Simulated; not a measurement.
Wanted: a high index with no absorption in the visible (onset over 3.2 eV), as computed with an electronic-structure code, LDA, independent particles, without spin-orbit coupling.

Q: Which candidate fits best?
A. CdSe (F-43m)
B. As2Pt (Pa-3)
C. ZnO (P6_3mc)
D. MgI2 (P-3m1)
E. C (Fd-3m)

A: E. C: onset 5.54 eV, n(1550 nm) = 2.45, ε∞ 5.99; CdSe: onset 0.40 eV, n(1550 nm) = 3.04, ε∞ 9.92; ZnO: onset 0.77 eV, n(1550 nm) = 2.55, ε∞ 5.43/5.44; As2Pt: onset 0.99 eV, n(1550 nm) = 5.75, ε∞ 27.22; MgI2: onset 3.37 eV, n(1550 nm) = 2.30, ε∞ 5.23/5.12. Onset means α over 10⁴ cm⁻¹ along the first axis, or the direct gap if that lies higher, at a semilocal gap, which is as a rule too small; an indirect gap lets a real crystal absorb weakly lower down.

Wall times in the study that this comes from, which may hold more runs than are used here (cutoff 420 eV), on shared hosts:

| run | level | formula | atoms | k-mesh | dense mesh | hardware | wall time |
| --- | --- | --- | --- | --- | --- | --- | --- |
| SCF and bands | PBE | CdSe | 2 | 6×6×6 | – | 4 threads of Arm Neoverse V1 | 1.7 s |
| SCF and optical response | LDA | CdSe | 2 | 6×6×6 | 8×8×8 | 4 threads of Arm Neoverse V1 | 23 s |
| SCF and bands | PBE | ZnO | 4 | 8×8×5 | – | 4 threads of Arm Neoverse V2 | 2.5 s |
| SCF and optical response | LDA | ZnO | 4 | 8×8×5 | 12×12×6 | 4 threads of Arm Neoverse V2 | 43 s |
| SCF and bands | PBE | As2Pt | 12 | 4×4×4 | – | 8 threads of Arm Neoverse V1 | 7.8 s |
| SCF and optical response | LDA | As2Pt | 12 | 4×4×4 | 4×4×4 | 8 threads of Arm Neoverse V1 | 86 s |
| SCF and bands | PBE | C | 2 | 11×11×11 | – | 4 threads of Intel Xeon Platinum 8488C (Sapphire Rapids) | 0.3 s |
| SCF and optical response | LDA | C | 2 | 11×11×11 | 12×12×12 | 4 threads of Intel Xeon Platinum 8488C (Sapphire Rapids) | 1.6 s |
| SCF and bands | PBE | MgI2 | 3 | 6×6×4 | – | 4 threads of Arm Neoverse V1 | 2.1 s |
| SCF and optical response | LDA | MgI2 | 3 | 6×6×4 | 9×9×4 | 4 threads of Arm Neoverse V1 | 39 s |
